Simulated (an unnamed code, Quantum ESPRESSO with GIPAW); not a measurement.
## Solid-state NMR of NH4F by GIPAW

Aim: the magnetic shielding tensor of every site in NH4F and the field gradients at its nuclei.

Main program and level: Quantum ESPRESSO with GIPAW 8.0dev (patched build); DFT, PBEsol, plane-wave PAW (pslibrary 1.0.0 recipes), scalar-relativistic, GIPAW; a patched development version of the program.

### Step 1. Starting point

It takes space group P6_3mc (No. 186, hexagonal). The conventional cell has a = 4.436 Å, b = 4.436 Å, c = 7.158 Å, α = 90.00°, β = 90.00°, γ = 120.00°. Nearest to F lie 4 H at 1.64 to 1.65 Å. N has 4 H at 1.06 Å nearest. Nearest to H lie 1 N at 1.06 Å. Nearest to H lie 1 N at 1.06 Å. Farther neighbours and most contacts between anions are not listed.

The cell is an entry of the Crystallography Open Database; it need not be the form that is stable at ambient conditions.

This structure had its atoms relaxed beforehand (DFT, PBEsol-D3(BJ), plane-wave PAW, default files (PAW set soft_2), scalar-relativistic, the unnamed code), starting from the database entry, since shieldings follow bond lengths closely.

### Step 2. Self-consistent run

GIPAW is a response on top of the ground state, so the wavefunctions come first. Their errors pass straight into the induced current, hence the tight threshold. No empty states are asked for: the response is solved without them. The mesh has a spacing of 0.44 Å⁻¹ at most. The PAW files were made with ld1.x from the pslibrary 1.0.0 recipes, with GIPAW reconstruction switched on (the recipe of F slightly mended, as the packaged one fails to give a sound file).

scf.in reads:

```
&control
  calculation = 'scf'
  prefix = 'x'
  outdir = './tmp/'
  pseudo_dir = './'
/
&system
  ibrav = 0
  nat = 12
  ntyp = 3
  ecutwfc = 55
  ecutrho = 340
  nbnd = 16
/
&electrons
  conv_thr = 1.0d-10
  mixing_beta = 0.7
  electron_maxstep = 100
/
ATOMIC_SPECIES
  F 18.998 F.pbesol-n-kjpaw_psl.1.0.0-gipaw.UPF
  N 14.007 N.pbesol-n-kjpaw_psl.1.0.0-gipaw.UPF
  H 1.008 H.pbesol-kjpaw_psl.1.0.0-gipaw.UPF
CELL_PARAMETERS angstrom
  4.43600000 0.00000000 0.00000000
  -2.21800000 3.84168869 0.00000000
  0.00000000 0.00000000 7.15800000
ATOMIC_POSITIONS crystal
  F 0.66666667 0.33333333 0.49782934
  F 0.33333333 0.66666667 -0.00217066
  N 0.66666667 0.33333333 0.87428382
  N 0.33333333 0.66666667 0.37428382
  H 0.53693278 0.07386556 0.92334069
  H 0.07386556 0.53693278 0.42334069
  H 0.53693278 0.46306722 0.92334069
  H 0.46306722 0.92613444 0.42334069
  H 0.92613444 0.46306722 0.92334069
  H 0.46306722 0.53693278 0.42334069
  H 0.66666667 0.33333333 0.72636478
  H 0.33333333 0.66666667 0.22636478
K_POINTS automatic
  4 4 2 0 0 0
```

Launch:

```
mpirun -np 8 pw.x -nk 8 -in scf.in > scf.out
```

Log:

```text
[...]
as large as its charge; the limit is 4.5
     Functions over the limit replaced by smooth ones with the moment of the charge, as mend_augmentation asks: 2
     This moves results (see INPUT_PW). Waves and levels in the save fit builds from 8.0dev_s219 on
     using ibrav=0 with symmetry is DISCOURAGED, use correct ibrav instead

     bravais-lattice index     =            0
     lattice parameter (alat)  =       8.3828  a.u.
     unit-cell volume          =     823.1936 (a.u.)^3
     number of atoms/cell      =           12
     number of atomic types    =            3
     number of electrons       =        32.00
     number of Kohn-Sham states=           16
     kinetic-energy cutoff     =      55.0000  Ry
     charge density cutoff     =     340.0000  Ry
     scf convergence threshold =      1.0E-10
     mixing beta               =       0.7000
     number of iterations used =            8  plain     mixing
     Exchange-correlation= SLA-PW-PSX-PSC
                           (   1   4  10   8   0   0   0)
[...]
F                 7.00    18.99800     F ( 1.00)
     N                 5.00    14.00700     N ( 1.00)
     H                 1.00     1.00800     H ( 1.00)

     12 Sym. Ops. (no inversion) found ( 6 have fractional translation)
[...]
number of k points=     8
[...]
Dense  grid:    87229 G-vectors     FFT dimensions: (  50,  50,  80)

     Smooth grid:    45411 G-vectors     FFT dimensions: (  40,  40,  64)

     Check: negative core charge=   -0.000005

     Initial potential from superposition of free atoms

     starting charge      31.9999, renormalised to      32.0000
     Starting wfcs are   24 randomized atomic wfcs

     Self-consistent Calculation

     iteration #  1     ecut=    55.00 Ry     beta= 0.70
     Davidson diagonalization with overlap
     ethr =  1.00E-02,  avg # of iterations =  2.0

     total energy              =    -182.45731338 Ry
     estimated scf accuracy    <       1.15248726 Ry

     iteration #  2     ecut=    55.00 Ry     beta= 0.70
     Davidson diagonalization with overlap
     ethr =  3.60E-03,  avg # of iterations =  2.0

     total energy              =    -182.79852251 Ry
     estimated scf accuracy    <       0.53473957 Ry

     iteration #  3     ecut=    55.00 Ry     beta= 0.70
     Davidson diagonalization with overlap
     ethr =  1.67E-03,  avg # of iterations =  2.0

     total energy              =    -182.87944128 Ry
     estimated scf accuracy    <       0.01508274 Ry

[...]
total energy              =    -182.88532068 Ry
[...]
iteration # 11     ecut=    55.00 Ry     beta= 0.70
     Davidson diagonalization with overlap
     ethr =  8.85E-11,  avg # of iterations =  2.0

     total energy              =    -182.88532068 Ry
     estimated scf accuracy    <          7.7E-09 Ry

     iteration # 12     ecut=    55.00 Ry     beta= 0.70
     Davidson diagonalization with overlap
     ethr =  2.41E-11,  avg # of iterations =  2.6

     End of self-consistent calculation
     [one-electron energies left out]

!    total energy              =    -182.88532068 Ry
     total all-electron energy =      -626.370107 Ry
     estimated scf accuracy    <          6.1E-11 Ry

     The total energy is the sum of the following terms:
     one-electron contribution =    -121.00199784 Ry
     hartree contribution      =      72.50608049 Ry
     xc contribution           =     -35.93011597 Ry
     ewald contribution        =     -61.77916034 Ry
     one-center paw contrib.   =     -36.68012702 Ry

     convergence has been achieved in  12 iterations
[...]
JOB DONE.
```

Run time: 4.8 s. Hardware: 8 MPI ranks of Arm Neoverse V2, shared host; peak memory 0.89 GiB; 38 s of CPU time.

It converged in 12 cycles to an estimated accuracy of 6e-11 Ry, on 8 irreducible k-points.

### Step 3. Shieldings

A uniform field breaks periodicity, so gipaw.x applies it as a wave of small q and takes the limit. It solves for the first-order states, builds the induced current and gets the field at each nucleus by Biot–Savart; the PAW spheres add what the smooth waves miss near the nuclei. pawproj makes the reconstruction use the PAW data sets' own projectors.

nmr.in reads:

```
&inputgipaw
  job = 'nmr'
  prefix = 'x'
  tmp_dir = './tmp/'
  restart_mode = 'from_scratch'
  verbosity = 'low'
  q_gipaw = 0.01
  spline_ps = .true.
  conv_threshold = 1.0d-14
  use_nmr_macroscopic_shape = .false.
  pawproj(1) = .true.
  pawproj(2) = .true.
  pawproj(3) = .true.
/
```

Launch:

```
mpirun -np 8 gipaw.x -in nmr.in > nmr.out
```

Log:

```text
[banner, memory and clock lines left out]
[a note of our patched build left out]

     Parallelizing q-star over 1 images

     IMPORTANT: XC functional enforced from input :
     Exchange-correlation= PBESOL
                           (   1   4  10   8   0   0   0)
     Any further DFT definition will be discarded
     Please, verify this is what you really want

     In N.pbesol-n-kjpaw_psl.1.0.0-gipaw.UPF the largest augmentation function (projectors 1 and 4, L = 1) is 9.4 times
     as large as its charge; the limit is 4.5
     Functions over the limit replaced by smooth ones with the moment of the charge, as in the saved run: 2

     Check: negative core charge=   -0.000005
[...]
projs nearly linearly dependent: l=0  n1,n2= 1, 2  s=  0.99970544
[...]
WARNING: some symmetry operations do not permute x, y and z, so the susceptibility and the shape term are
     wrong: all shieldings move alike (in wurtzite BN nosym gave 13 and 6 ppm more at 3 and 6 points an axis).
     Run pw.x with nosym, and raise the mesh until the susceptibility stays

     alpha_pv=     38.4571 eV

     spline_ps is .false., expect some extrapolation errors

     q-space interpolation up to    66.00 Rydberg

     GIPAW job: nmr
     NMR macroscopic correction: no
[...]
Computing the magnetic susceptibility     isolve=0    ethr=  0.1000E-13
     Starting from scratch
     k-point #    1 of     8      pool #  1    cpu time:       0.4
[...]
End of magnetic susceptibility calculation

     f-sum rule (1st term):
           -28.8470          0.0000          0.0000
             0.0000        -28.8470          0.0000
             0.0000          0.0000        -28.8504

     f-sum rule (2nd term):
            -0.9493          0.0000          0.0000
            -0.0000         -0.9493          0.0000
             0.0000          0.0000         -0.9501

     f-sum rule (should be   -29.7911):
           -29.7964          0.0000          0.0000
             0.0000        -29.7964          0.0000
             0.0000          0.0000        -29.8005

[... susceptibilities left out ...]
     Contributions to the NMR chemical shifts: -------------------------------

     Macroscopic shape contribution in ppm:                    0.00
             0.0000          0.0000          0.0000
             0.0000          0.0000          0.0000
             0.0000          0.0000          0.0000

     Core contribution in ppm:

     Atom  1  F   pos: (  0.500000  0.288675  0.803305)  core sigma:         305.83
     Atom  2  F   pos: ( -0.000000  0.577350 -0.003503)  core sigma:         305.83
     Atom  3  N   pos: (  0.500000  0.288675  1.410758)  core sigma:         235.22
     Atom  4  N   pos: ( -0.000000  0.577350  0.603950)  core sigma:         235.22
     Atom  5  H   pos: (  0.500000  0.063969  1.489917)  core sigma:           0.00
     Atom  6  H   pos: ( -0.194601  0.464997  0.683109)  core sigma:           0.00
     Atom  7  H   pos: (  0.305399  0.401028  1.489917)  core sigma:           0.00
     Atom  8  H   pos: (  0.000000  0.802056  0.683109)  core sigma:           0.00
     Atom  9  H   pos: (  0.694601  0.401028  1.489917)  core sigma:           0.00
     Atom 10  H   pos: (  0.194601  0.464997  0.683109)  core sigma:           0.00
     Atom 11  H   pos: (  0.500000  0.288675  1.172074)  core sigma:           0.00
     Atom 12  H   pos: ( -0.000000  0.577350  0.365266)  core sigma:           0.00

     Bare contribution in ppm:

     Atom  1  F   pos: (  0.500000  0.288675  0.803305)  bare sigma:          80.40
[...]
Atom  2  F   pos: ( -0.000000  0.577350 -0.003503)  bare sigma:          80.40
[...]
Atom  3  N   pos: (  0.500000  0.288675  1.410758)  bare sigma:          45.25
[...]
Atom  4  N   pos: ( -0.000000  0.577350  0.603950)  bare sigma:          45.25
[...]
Atom  5  H   pos: (  0.500000  0.063969  1.489917)  bare sigma:          15.36
[...]
Atom  6  H   pos: ( -0.194601  0.464997  0.683109)  bare sigma:          15.36
[...]
Atom  7  H   pos: (  0.305399  0.401028  1.489917)  bare sigma:          15.36
[...]
Atom  8  H   pos: (  0.000000  0.802056  0.683109)  bare sigma:          15.36
[...]
Atom  9  H   pos: (  0.694601  0.401028  1.489917)  bare sigma:          15.36
[...]
Atom 10  H   pos: (  0.194601  0.464997  0.683109)  bare sigma:          15.36
[...]
Atom 11  H   pos: (  0.500000  0.288675  1.172074)  bare sigma:          15.10
[...]
Atom 12  H   pos: ( -0.000000  0.577350  0.365266)  bare sigma:          15.10
[...]
Diamagnetic contribution in ppm:

     Atom  1  F   pos: (  0.500000  0.288675  0.803305)  dia sigma:          42.89
[...]
Atom  2  F   pos: ( -0.000000  0.577350 -0.003503)  dia sigma:          42.89
[...]
Atom  3  N   pos: (  0.500000  0.288675  1.410758)  dia sigma:           7.49
[...]
Atom  4  N   pos: ( -0.000000  0.577350  0.603950)  dia sigma:           7.49
[...]
Paramagnetic contribution in ppm:

     Atom  1  F   pos: (  0.500000  0.288675  0.803305)  para sigma:         115.32
[...]
Atom  2  F   pos: ( -0.000000  0.577350 -0.003503)  para sigma:         115.32
[...]
Atom  3  N   pos: (  0.500000  0.288675  1.410758)  para sigma:         -30.62
[...]
Atom  4  N   pos: ( -0.000000  0.577350  0.603950)  para sigma:         -30.62
[...]
Atom  5  H   pos: (  0.500000  0.063969  1.489917)  para sigma:           0.00
[...]
Atom  6  H   pos: ( -0.194601  0.464997  0.683109)  para sigma:           0.00
[...]
Atom  7  H   pos: (  0.305399  0.401028  1.489917)  para sigma:           0.00
[...]
Atom  8  H   pos: (  0.000000  0.802056  0.683109)  para sigma:           0.00
[...]
Atom  9  H   pos: (  0.694601  0.401028  1.489917)  para sigma:           0.00
[...]
Atom 10  H   pos: (  0.194601  0.464997  0.683109)  para sigma:           0.00
[...]
Atom 11  H   pos: (  0.500000  0.288675  1.172074)  para sigma:           0.00
[...]
Atom 12  H   pos: ( -0.000000  0.577350  0.365266)  para sigma:           0.00
[...]
Paramagnetic US occ-occ contribution in ppm:

     Atom  1  F   pos: (  0.500000  0.288675  0.803305)  para_oo sigma:          -0.40
[...]
Atom  2  F   pos: ( -0.000000  0.577350 -0.003503)  para_oo sigma:          -0.40
[...]
Atom  3  N   pos: (  0.500000  0.288675  1.410758)  para_oo sigma:          -0.35
[...]
Atom  4  N   pos: ( -0.000000  0.577350  0.603950)  para_oo sigma:          -0.35
[...]
Atom  5  H   pos: (  0.500000  0.063969  1.489917)  para_oo sigma:           0.00
[...]
Atom  6  H   pos: ( -0.194601  0.464997  0.683109)  para_oo sigma:           0.00
[...]
Atom  7  H   pos: (  0.305399  0.401028  1.489917)  para_oo sigma:           0.00
[...]
Atom  8  H   pos: (  0.000000  0.802056  0.683109)  para_oo sigma:           0.00
[...]
Atom  9  H   pos: (  0.694601  0.401028  1.489917)  para_oo sigma:           0.00
[...]
Atom 10  H   pos: (  0.194601  0.464997  0.683109)  para_oo sigma:           0.00
[...]
Atom 11  H   pos: (  0.500000  0.288675  1.172074)  para_oo sigma:           0.00
[...]
Atom 12  H   pos: ( -0.000000  0.577350  0.365266)  para_oo sigma:           0.00
[...]
Paramagnetic US L_R Q_R contribution in ppm:

     Atom  1  F   pos: (  0.500000  0.288675  0.803305)  para_lq sigma:        -316.79
[...]
Atom  2  F   pos: ( -0.000000  0.577350 -0.003503)  para_lq sigma:        -316.79
[...]
Atom  3  N   pos: (  0.500000  0.288675  1.410758)  para_lq sigma:         -47.65
[...]
Atom  4  N   pos: ( -0.000000  0.577350  0.603950)  para_lq sigma:         -47.65
[...]
Atom  5  H   pos: (  0.500000  0.063969  1.489917)  para_lq sigma:           0.00
[...]
Atom  6  H   pos: ( -0.194601  0.464997  0.683109)  para_lq sigma:           0.00
[...]
Atom  7  H   pos: (  0.305399  0.401028  1.489917)  para_lq sigma:           0.00
[...]
Atom  8  H   pos: (  0.000000  0.802056  0.683109)  para_lq sigma:           0.00
[...]
Atom  9  H   pos: (  0.694601  0.401028  1.489917)  para_lq sigma:           0.00
[...]
Atom 10  H   pos: (  0.194601  0.464997  0.683109)  para_lq sigma:           0.00
[...]
Atom 11  H   pos: (  0.500000  0.288675  1.172074)  para_lq sigma:           0.00
[...]
Atom 12  H   pos: ( -0.000000  0.577350  0.365266)  para_lq sigma:           0.00
[...]
Total NMR chemical shifts in ppm: ---------------------------------------
     (adopting the Simpson convention for anisotropy and asymmetry)-----------

     Atom  1  F   pos: (  0.500000  0.288675  0.803305)  Total sigma:         227.24
           226.6312         -0.0000          0.0000
            -0.0000        226.6312         -0.0000
             0.0000         -0.0000        228.4647

     F       1    anisotropy:      1.83    eta:    0.0000
[...]
Atom  2  F   pos: ( -0.000000  0.577350 -0.003503)  Total sigma:         227.24
[... its tensor is left out ...]
     Atom  3  N   pos: (  0.500000  0.288675  1.410758)  Total sigma:         209.34
           209.2310         -0.0000         -0.0000
            -0.0000        209.2310          0.0000
            -0.0000          0.0000        209.5435

     N       3    anisotropy:      0.31    eta:    0.0000
[...]
Atom  4  N   pos: ( -0.000000  0.577350  0.603950)  Total sigma:         209.34
[... its tensor is left out ...]
     Atom  5  H   pos: (  0.500000  0.063969  1.489917)  Total sigma:          16.31
             5.9293          0.0000          0.0000
            -0.0000         33.4667         -9.4153
            -0.0000         -9.4359          9.5471

     H       5    anisotropy:     30.63    eta:    0.0171
[...]
Atom  6  H   pos: ( -0.194601  0.464997  0.683109)  Total sigma:          16.31
[... its tensor is left out ...]
     Atom  7  H   pos: (  0.305399  0.401028  1.489917)  Total sigma:          16.31
[... its tensor is left out ...]
     Atom  8  H   pos: (  0.000000  0.802056  0.683109)  Total sigma:          16.31
[... its tensor is left out ...]
     Atom  9  H   pos: (  0.694601  0.401028  1.489917)  Total sigma:          16.31
[... its tensor is left out ...]
     Atom 10  H   pos: (  0.194601  0.464997  0.683109)  Total sigma:          16.31
[... its tensor is left out ...]
     Atom 11  H   pos: (  0.500000  0.288675  1.172074)  Total sigma:          16.05
             5.6427          0.0000         -0.0000
             0.0000          5.6427          0.0000
            -0.0000          0.0000         36.8560

     H      11    anisotropy:     31.21    eta:    0.0000
[...]
Atom 12  H   pos: ( -0.000000  0.577350  0.365266)  Total sigma:          16.05
[... its tensor is left out ...]
```

The job ended after 33 s (8 MPI ranks; peak memory 0.66 GiB; 4.4 min of CPU time).

The f-sum rule is met to 0.0094 of 29.8 (0.03 %). Converged shieldings require that this miss be small, but a small miss does not prove them. gipaw.x warns that with these symmetry operations the susceptibility and the shape term are unreliable; the other terms are not touched. This build smooths some augmentation functions of the files as it reads them, which, it says, moves results; by how much was not measured here.

From the symmetric part of each tensor, with principal values σ11 ≤ σ22 ≤ σ33: σ_iso is their mean, the span is σ33 − σ11 and the skew 3(σ_iso − σ22)/span. (gipaw.x prints an anisotropy in another convention.)

```csv
site,atom no.,atoms in cell,σ_iso (ppm),span (ppm),skew
F,1,2,227.2,1.8,1.00
N,3,2,209.3,0.3,1.00
H(1),5,6,16.31,30.81,0.98
H(2),11,2,16.05,31.21,1.00
```

The macroscopic shape term is switched off. For a spherical sample the valence susceptibility of this run would add about 5 ppm to every site, a rough estimate, since the susceptibility converges slowly and lacks part of the PAW terms, above all in hexagonal and trigonal cells. Differences within the crystal don't depend on it, but shieldings of different compounds can't be compared to better than a few ppm without it.

An axis of order three or more runs through F, N and H(2), so two principal values coincide and the skew is ±1. In this run the largest span is that of H(2) (site symmetry 3m), with principal values 5.64, 5.64 and 36.86 ppm. On H(1) the most shielded direction lies along its short bond to N. On H(2) the most shielded direction lies along its short bond to N.

(Continued in part 2 of 2.)

[Banner, clock, file and message-heading lines were taken out of the pw.x and gipaw.x logs.]

[Logs are printed without paths, hosts, clocks, repeated set-up lines and the standing remarks that a program may print on its own settings, such as how far it seeks lower states.]

[Hosts, paths, dates, database ids (printed as entryN), source tags and the programs' standing remarks are cut or masked in the printed files.]

[Where no reference line passes its bar on scatter, no shift is given, so a measured shift of this compound may stand uncompared.]
